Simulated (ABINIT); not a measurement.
Te2W (P6_3/mmc), treated twice.

The structure is hexagonal, space group P6_3/mmc (No. 194). Conventional cell: a = 3.562 Å, b = 3.562 Å, c = 14.847 Å, α = 90.00°, β = 90.00°, γ = 120.00°. Nearest to Te lie 3 W at 2.73 Å. Nearest to W lie 6 Te at 2.73 Å. Farther neighbours and most contacts between anions are not listed.

```xyz
6
Lattice="3.5615 0.0000 0.0000 -1.7808 3.0844 0.0000 0.0000 0.0000 14.8472" Properties=species:S:1:pos:R:3 pbc="T T T"
Te    0.0000    2.0563   12.9292
Te    1.7808    1.0281    1.9180
Te    1.7808    1.0281    5.5056
Te    0.0000    2.0563    9.3417
W     0.0000    2.0563    3.7118
W     1.7808    1.0281   11.1354
```

The cell and positions are those that the Materials Project relaxed with its own functionals (PBE, PBE+U or r2SCAN), kept fixed. Spin-orbit coupling is left out unless a run names it.

The first (ABINIT, G0W0 on PBEsol, norm-conserving files, 3×3×1 mesh, 155 bands, screening to 87.1 eV, Godby-Needs plasmon pole) moved the gap on the mesh from 0.94 eV to 1.44 eV.

What gap does the second give (ABINIT, self-consistent COHSEX on PBEsol, norm-conserving files, 3×3×1 mesh, 155 bands, screening to 87.1 eV, static, carried to self-consistency)?

1.54 eV, that is +0.09 eV from the first. The static self-energy lacks the factor Z, and iterating it weakens the screening, so it overshoots.

The 3×3×1 mesh is coarse for this cell, which bears on the long-range parts of exchange and screening.

In the updated screening the q = 0 part is built from Kohn-Sham bands under a rigid shift, the other q from the quasiparticle levels.

Wall times in the study that this comes from, which may hold more runs than are used here (ABINIT, PBEsol, Te2W, 6 atoms, cutoff 58 Ha), on shared hosts:

| run | k-mesh | bands | screening cutoff | frequencies | hardware | runs | wall time |
| --- | --- | --- | --- | --- | --- | --- | --- |
| SCF | 6×6×1 | – | – | – | 4 MPI ranks of Arm Neoverse V1 | 1 | 3.6 min |
| states at fixed density | 3×3×1 | 169 | – | – | 3 MPI ranks of Arm Neoverse V1 | 1 | 3.3 min |
| screening | 3×3×1 | 155 | 3.2 Ha | plasmon pole | 4 MPI ranks of Arm Neoverse V1 | 1 | 2.4 min |
| G0W0 self-energy | 3×3×1 | 155 | 3.2 Ha | plasmon pole | 4 MPI ranks of Arm Neoverse V1 | 1 | 17 s |
| self-consistent COHSEX self-energy, one cycle | 3×3×1 | 155 | 3.2 Ha | – | 4 MPI ranks of Arm Neoverse V1 | 5 | 71 to 72 s each |
| screening, one cycle | 3×3×1 | 155 | 3.2 Ha | – | 4 MPI ranks of Arm Neoverse V1 | 8 | 28 s to 2.1 min each |

Each time is that of one step. Some steps read the files of earlier runs, which need not all be listed here.

[Paths, hosts, dates, memory and timing lines, banners, echoed tables and standing remarks are left out of the program output.]

[Logs are printed without paths, hosts, clocks, repeated set-up lines and the standing remarks that a program may print on its own settings, such as how far it seeks lower states.]

[Runs of the session that timed out or met a known fault of the program may be left out.]

[Hosts, paths, dates, database ids (printed as entryN), source tags and the programs' standing remarks are cut or masked in the printed files.]

[G0W0 gaps are taken among the corrected bands and points alone; a level outside them can change the order at an edge.]

[Where the unnamed code stands beside ABINIT at settings called matched, ABINIT's density can come from a denser mesh and the files from another edition; pairs whose starting gaps differed by over 0.03 eV were left out, so agreement reads better than it is.]
